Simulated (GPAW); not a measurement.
**CuI (Marshite): one start, several treatments of the self-energy**

How much does the gap of CuI (Marshite) depend on the approximation to the self-energy?

Program: GPAW 26.7.0. Level of theory: PBE and many-body steps on it, plane waves. Results are calculated unless marked as measured.

The database entry behind the starting cell differs from later determinations by our own check (about 0.15 % long (mineral sample)), so it need not match the best structure at ambient conditions.

## 1. The starting structure

Symmetry: F-43m, No. 216, cubic system. The conventional cell has a = 6.063 Å, b = 6.063 Å, c = 6.063 Å, α = 90.00°, β = 90.00°, γ = 90.00°. Cu has 4 I at 2.63 Å nearest. I has 4 Cu at 2.63 Å nearest. Farther neighbours and most contacts between anions are not listed.

Coordinates:

```
Cu I
1.0
     0.00000    3.03150    3.03150
     3.03150    0.00000    3.03150
     3.03150    3.03150    0.00000
Cu I
1 1
Direct
  0.25000 0.25000 0.25000
  0.00000 0.00000 0.00000
```

The cell and positions come from the Crystallography Open Database and are kept as given unless a step says otherwise. Spin-orbit coupling is left out unless a step names it.

## 2. Empty states on the mesh, 4×4×4 mesh, 242 bands

This step: GPAW 26.7.0; DFT, PBE, plane waves, PAW.

The sums over transitions need many empty states on a uniform mesh; this step solves for them.

The input, run.py:

```python
import json
import numpy as np
from gpaw.mpi import world
from gpaw import GPAW

calc = GPAW('gs.gpw').fixed_density(kpts={'size': (4, 4, 4), 'gamma': True},
    parallel={'domain': 1, 'band': 1},
    txt='nscf.txt')
calc.diagonalize_full_hamiltonian(nbands=242)
calc.write('full.gpw', mode='all')
res = {}
kpts = calc.get_ibz_k_points()
res['kpts'] = kpts
res['eigenvalues'] = [calc.get_eigenvalues(kpt=k) for k in range(len(kpts))]
res['n_electrons'] = calc.get_number_of_electrons()

if world.rank == 0:
    with open('result.json', 'w') as f:
        json.dump(res, f, default=lambda x: x.tolist())
```

On the command line:

```sh
mpirun -n 8 gpaw python run.py
```

Numbers of over 12 decimals in the logs are rounded to 6 here.

Log:

```text
Diagonalizing LCAO Hamiltonian
Converting LCAO to pw mode
convergence criteria:
- Maximum integral of absolute [eigenst]ate change: 4e-08 eV^2 / valence electron
maximum number of iterations: 100

SCF iterations
|iter     |     time |      energy | eigst |  dens |
|iter:   1|  |             | +1.03 |       |
|iter:   2|  |             | -0.66 |       |
|iter:   3|  |             | -2.02 |       |
|iter:   4|  |             | -3.48 |       |
|iter:   5|  |             | -4.63 |       |
|iter:   6|  |             | -5.89 |       |
|iter:   7|  |             | -6.92 |       |
|iter:   8|  |             | -7.62c|       |
SCF steps: 8
  __  _  _
 | _ |_)|_||  |
 |__||  | ||/\| - 26.7.0

Input parameters:
  mode=PW(ecut=600.0),
  convergence={'density': 1e-06, 'bands': -3},
  gpts=array([25, 25, 25]),
  kpts=MonkhorstPack(size=(4, 4, 4), gamma=True),
  maxiter=100,
  nbands=16,
  occupations=Occupations(name='fermi-dirac', width=0.001, fixmagmom=False),
  parallel={'domain': 1, 'band': 1},
  xc=XC(name='PBE')
Matrix size: 1837x1837
# Writing to full.gpw (mode='all')
  [... matrices ...]

timing:  # [seconds]
  Total: 4.914  # ━━━━━━━━━━━━━━━━━━━━━━━━━━━━━━━━━━━━━━━━━━━━━━━━━━━━━━━━━━━
```

Wall time 8.2 s (8 MPI ranks of Intel Xeon Platinum 8488C (Sapphire Rapids), shared host); peak memory 3.1 GiB; 63 s of CPU time.

This step gave:

```
gap                                                           : 1.138 eV
k of the valence top                                          : 0, 0, 0
k of the conduction bottom                                    : 0, 0, 0
least direct gap                                              : 1.138 eV
k points computed                                             : 8
lowest point of the top converged band, above the valence top : 138.5158 eV
```

On this mesh the gap is 1.138 eV.

## 3. G0W0, Godby-Needs plasmon pole

G0W0 replaces the xc potential by the self-energy, built once from these orbitals. Only a window of levels is corrected, while the sums run over the empty bands that the input names.

This step: G0W0 with a vertex from the rALDA kernel on PBE, plane waves, PAW.

The input, run.py:

```python
import json
import numpy as np
from gpaw.mpi import world
from gpaw.response.g0w0 import G0W0

gw = G0W0('full.gpw',
    filename='gw',
    kpts=[0],
    bands=(7, 11),
    ecut=150,
    nbands=232,
    integrate_gamma='WS',
    ppa=True,
    xc='rALDA',
    fxc_mode=None,
    fxc_modes=['GWP', 'GWS', 'GWG'],
    do_GW_too=True)
gw.calculate()
res = {mode: {k: v for k, v in r.items() if k != 'sigma_eskwn'}
       for mode, r in gw.all_results.items()}

if world.rank == 0:
    with open('result.json', 'w') as f:
        json.dump(res, f, default=lambda x: x.tolist())
```

On the command line:

```sh
mpirun -n 8 gpaw python run.py
```

Log:

```text
Using integrator: PointIntegrator
FrequencyGridDescriptor(from 0.000+0.000j to 0.000+27.211j eV, 2 points)
Nonperiodic BCs:  [False False False]
Using integrator: PointIntegrator
FrequencyGridDescriptor(from 0.000+0.000j to 0.000+27.211j eV, 2 points)
Nonperiodic BCs:  [False False False]
  ___  _ _ _
 |   || | | |
 | | || | | |
 |__ ||_____|
 |___|

BZ k-points: Symmetries present (total): 24

  [... matrices ...]
64 k-points: 4 x 4 x 4 Monkhorst-Pack grid + [1/8,1/8,1/8]
8 k-points in the irreducible part of the Brillouin zone
       k-points in crystal coordinates                weights
   0:     0.00000000    0.00000000    0.00000000          1/64
   1:     0.25000000    0.25000000    0.00000000          6/64
   2:     0.25000000    0.25000000    0.25000000          8/64
   3:     0.50000000    0.25000000   -0.25000000          6/64
   4:     0.50000000    0.25000000    0.25000000         12/64
   5:     0.50000000    0.50000000    0.00000000          3/64
   6:     0.50000000    0.50000000    0.25000000         24/64
   7:     0.50000000    0.50000000    0.50000000          4/64

Distributing spins, k-points and bands (1 x 1 x 4) over 8 processes
Number of blocks: 1

Quasi particle states:
k-points (IBZ indices): [0]
Band range: (7, 11)
  [... matrices ...]
Computational parameters:
Plane wave cut-off: 150 eV
Number of bands: 232
Coulomb cutoff: None
Broadening: 0.1 eV

fxc modes: GW, GWG, GWP, GWS
Kernel: rALDA
Using Godby-Needs plasmon-pole approximation:
  Fitting energy: i*E0, E0 = 1.000 Hartree
Summing all q:

Calculating screened Coulomb potential
No Coulomb truncation
FrequencyGridDescriptor(from 0.000+0.000j to 0.000+27.211j eV, 2 points)
Removing empty qpoint cache files...

Calculating chi0 body with:
    Ground state adapter containing:
    Number of spins: 1
    Number of kpoints: 64
    Number of irreducible kpoints: 8
    Number of completely occupied states: 9
    Number of partially occupied states: 9
    Occupied states memory: 2.145767 M / cpu

    Linear response parametrization:
    q_c: [0.0, 0.0, 0.0]
    Number of frequency points: 2
    Planewave cutoff: 150.0
    Number of bands: 232
    Number of planewaves: 259
    Broadening (eta): 1e-06
    comm.size: 8
    kncomm.size: 8
    blockcomm.size: 1

    Memory estimate of potentially large arrays:
        chi0_wGG: 2.047150 M / cpu
Integrating chi0 body.

Symmetries of q_c:
    Direct symmetries (Uq -> q): 24
    Indirect symmetries (TUq -> q): 24
In total 48 allowed symmetries.

  [... matrices ...]
8 groups of equivalent kpoints. 87.5% reduction.

Integral kind: response function
Integrating chi0 head and wings.

Symmetries of q_c:
    Direct symmetries (Uq -> q): 24
    Indirect symmetries (TUq -> q): 24
In total 48 allowed symmetries.

  [... matrices ...]
8 groups of equivalent kpoints. 87.5% reduction.

Integral kind: response function wings
Calculating rALDA kernel at 150.0 eV cutoff
q point 0 complete
q point 1 complete
q point 2 complete
q point 3 complete
q point 4 complete
q point 5 complete
q point 6 complete
q point 7 complete

Calculating chi0 body with:
    Ground state adapter containing:
    Number of spins: 1
    Number of kpoints: 64
[... the further q-points ...]

Results:
f:      Occupation numbers
eps:     KS-eigenvalues [eV]
vxc:     KS vxc [eV]
exx:     Exact exchange [eV]
sigma:   Self-energies [eV]
dsigma:  Self-energy derivatives
Z:       Renormalization factors
qp:      QP-energies [eV]

k-point 0 (0): (0.000, 0.000, 0.000)                GWP
band       f     eps     vxc     exx   sigma  dsigma       Z      qp
                                                                  GWP
   7   1.000   4.474 -30.038 -36.126   5.581  -0.373   0.728   4.105
   8   1.000   4.474 -30.038 -36.126   5.581  -0.373   0.728   4.105
   9   0.000   5.612 -12.444  -8.089  -4.076  -0.245   0.803   5.836
  10   0.000   9.359 -11.141  -6.681  -4.368  -0.257   0.796   9.432
                                                                  GWS
   7   1.000   4.474 -30.038 -36.126   5.366  -0.330   0.752   3.932
   8   1.000   4.474 -30.038 -36.126   5.366  -0.330   0.752   3.932
[...]
GWG
[...]
GW
[...]
8   1.000   4.474 -30.038 -36.126   5.369  -0.352   0.740   3.943
   9   0.000   5.612 -12.444  -8.089  -3.914  -0.232   0.812   5.970
  10   0.000   9.359 -11.141  -6.681  -4.183  -0.243   0.805   9.582
```

Run time: 5 min. Hardware: 8 MPI ranks; peak memory 8.4 GiB; 40 min of CPU time.

This step gave:

```yaml
gap_with_the_vertex_in_the_polarisability: 1.731 eV
gap_with_the_vertex_in_the_self_energy: 2.521 eV
gap_with_the_vertex_in_both: 2.274 eV
g0w0_gap_on_the_points_computed: 2.027 eV
least_direct_g0w0_gap_on_the_computed_points: 2.027 eV
z_at_the_valence_top: 0.7398
z_at_the_conduction_bottom: 0.8118
starting_gap_on_the_mesh: 1.138 eV
k_of_the_valence_top: 0, 0, 0
k_of_the_conduction_bottom: 0, 0, 0
```

The gap on the mesh goes from 1.14 eV to 2.03 eV, a correction of +0.89 eV.

## 4. G0W0 with rALDA vertex

run.py: that of step 3 with these lines changed.

```diff
@@ -9,4 +9,4 @@
     bands=(7, 11),
-    ecut=150,
-    nbands=232,
+    ecut=90,
+    nbands=108,
     integrate_gamma='WS',
@@ -14,5 +14,3 @@
     xc='rALDA',
-    fxc_mode=None,
-    fxc_modes=['GWP', 'GWS', 'GWG'],
-    do_GW_too=True)
+    fxc_mode='GWG')
 gw.calculate()
```

On the command line:

```sh
mpirun -n 8 gpaw python run.py
```

Log:

```text
Using integrator: PointIntegrator
FrequencyGridDescriptor(from 0.000+0.000j to 0.000+27.211j eV, 2 points)
Nonperiodic BCs:  [False False False]
Using integrator: PointIntegrator
FrequencyGridDescriptor(from 0.000+0.000j to 0.000+27.211j eV, 2 points)
Nonperiodic BCs:  [False False False]
  ___  _ _ _
 |   || | | |
 | | || | | |
 |__ ||_____|
 |___|

BZ k-points: Symmetries present (total): 24

  [... matrices ...]
64 k-points: 4 x 4 x 4 Monkhorst-Pack grid + [1/8,1/8,1/8]
8 k-points in the irreducible part of the Brillouin zone
       k-points in crystal coordinates                weights
   0:     0.00000000    0.00000000    0.00000000          1/64
   1:     0.25000000    0.25000000    0.00000000          6/64
   2:     0.25000000    0.25000000    0.25000000          8/64
[...]
6:     0.50000000    0.50000000    0.25000000         24/64
   7:     0.50000000    0.50000000    0.50000000          4/64

Distributing spins, k-points and bands (1 x 1 x 4) over 8 processes
Number of blocks: 1

Quasi particle states:
k-points (IBZ indices): [0]
Band range: (7, 11)
  [... matrices ...]
Computational parameters:
Plane wave cut-off: 90 eV
Number of bands: 108
Coulomb cutoff: None
Broadening: 0.1 eV

fxc modes: GWG
Kernel: rALDA
Using Godby-Needs plasmon-pole approximation:
  Fitting energy: i*E0, E0 = 1.000 Hartree
Summing all q:

Calculating screened Coulomb potential
No Coulomb truncation
FrequencyGridDescriptor(from 0.000+0.000j to 0.000+27.211j eV, 2 points)
Removing empty qpoint cache files...

Calculating chi0 body with:
    Ground state adapter containing:
    Number of spins: 1
    Number of kpoints: 64
    Number of irreducible kpoints: 8
    Number of completely occupied states: 9
    Number of partially occupied states: 9
    Occupied states memory: 2.145767 M / cpu

    Linear response parametrization:
    q_c: [0.0, 0.0, 0.0]
    Number of frequency points: 2
    Planewave cutoff: 90.0
    Number of bands: 108
    Number of planewaves: 113
    Broadening (eta): 1e-06
    comm.size: 8
    kncomm.size: 8
    blockcomm.size: 1

    Memory estimate of potentially large arrays:
        chi0_wGG: 0.389679 M / cpu
Integrating chi0 body.

Symmetries of q_c:
    Direct symmetries (Uq -> q): 24
    Indirect symmetries (TUq -> q): 24
In total 48 allowed symmetries.

  [... matrices ...]
8 groups of equivalent kpoints. 87.5% reduction.

Integral kind: response function
Integrating chi0 head and wings.

Symmetries of q_c:
    Direct symmetries (Uq -> q): 24
    Indirect symmetries (TUq -> q): 24
In total 48 allowed symmetries.

  [... matrices ...]
8 groups of equivalent kpoints. 87.5% reduction.

Integral kind: response function wings
Calculating rALDA kernel at 90.0 eV cutoff
q point 0 complete
q point 1 complete
q point 2 complete
[...]
q point 6 complete
q point 7 complete

Calculating chi0 body with:
    Ground state adapter containing:
    Number of spins: 1
    Number of kpoints: 64
[... the further q-points ...]

Results:
f:      Occupation numbers
eps:     KS-eigenvalues [eV]
vxc:     KS vxc [eV]
exx:     Exact exchange [eV]
sigma:   Self-energies [eV]
dsigma:  Self-energy derivatives
Z:       Renormalization factors
qp:      QP-energies [eV]

k-point 0 (0): (0.000, 0.000, 0.000)                GWG
band       f     eps     vxc     exx   sigma  dsigma       Z      qp
                                                                  GWG
   7   1.000   4.474 -30.038 -36.126   5.406  -0.338   0.747   3.965
   8   1.000   4.474 -30.038 -36.126   5.406  -0.338   0.747   3.965
   9   0.000   5.612 -12.444  -8.089  -3.366  -0.216   0.822   6.426
  10   0.000   9.359 -11.141  -6.681  -3.574  -0.226   0.816  10.082
```

Wall time 54 s (8 MPI ranks); peak memory 4.9 GiB; 7.2 min of CPU time.

This step gave:

| Property | Result |
| --- | --- |
| quasiparticle gap on the points computed | 2.460 eV |
| least direct quasiparticle gap on the computed points | 2.460 eV |
| Z at the valence top | 0.7473 |
| Z at the conduction bottom | 0.8223 |
| starting gap on the mesh | 1.138 eV |
| k of the valence top | 0, 0, 0 |
| k of the conduction bottom | 0, 0, 0 |

Against G0W0 in GPAW (4×4×4 mesh, 232 bands, screening to 150 eV, Godby-Needs plasmon pole), the gap moves by +0.433 eV.

## 5. The runs together

Times are wall times on 8 MPI ranks of Intel Xeon Platinum 8488C (Sapphire Rapids), shared host, good to a factor of about two.

| run | mesh | bands | screening cutoff (eV) | DFT gap (eV) | gap on the mesh (eV) | direct (eV) | time |
| --- | --- | --- | --- | --- | --- | --- | --- |
| G0W0, Godby-Needs plasmon pole | 4×4×4 | 232 | 150 | 1.138 | 2.027 | 2.027 | 5 min |
| G0W0 with rALDA vertex | 4×4×4 | 108 | 90 | 1.138 | 2.460 | 2.460 | 54 s |

## 6. What came out

```
G0W0, Godby-Needs plasmon pole : 2.027 eV
G0W0 with rALDA vertex         : 2.460 eV
known limits                   : not at the basis limit; d shell near the gap, gap tends to lie low; no spin-orbit coupling
```

G0W0 with rALDA vertex: +0.433 eV against G0W0, Godby-Needs plasmon pole, at other bands or cutoff, so not like for like. With the rALDA kernel as a vertex the gap is 1.73 eV (in the polarisability), 2.52 eV (in the self-energy) and 2.27 eV (in both), against 2.03 eV without. Bands and cutoff are finite, so the gap is not at the basis limit. The miss can reach some tenths of an eV and take either sign; the mesh is an error of its own. These stock PAW sets were not made for GW; the filled d or f shell of I lies in the frozen core, which bears on start and correction. In the G0W0 runs levels were corrected at 1 k point alone, so a gap called «on the mesh» is the least over those, and an edge elsewhere would be missed. A d shell, filled or nearly so, lies near the gap. One-shot GW converges very slowly in bands there, not always from below, and on a semilocal start the gap tends to come out low; starts rich in exact exchange can overshoot instead. The many-body steps are scalar-relativistic: spin-orbit coupling is not in them.

[Paths, hosts, dates, memory and timing lines, banners, echoed tables and standing remarks are left out of the program output.]

[Logs are printed without paths, hosts, clocks, repeated set-up lines and the standing remarks that a program may print on its own settings, such as how far it seeks lower states.]

[Runs of the session that timed out or met a known fault of the program may be left out.]

[Hosts, paths, dates, database ids (printed as entryN), source tags and the programs' standing remarks are cut or masked in the printed files.]
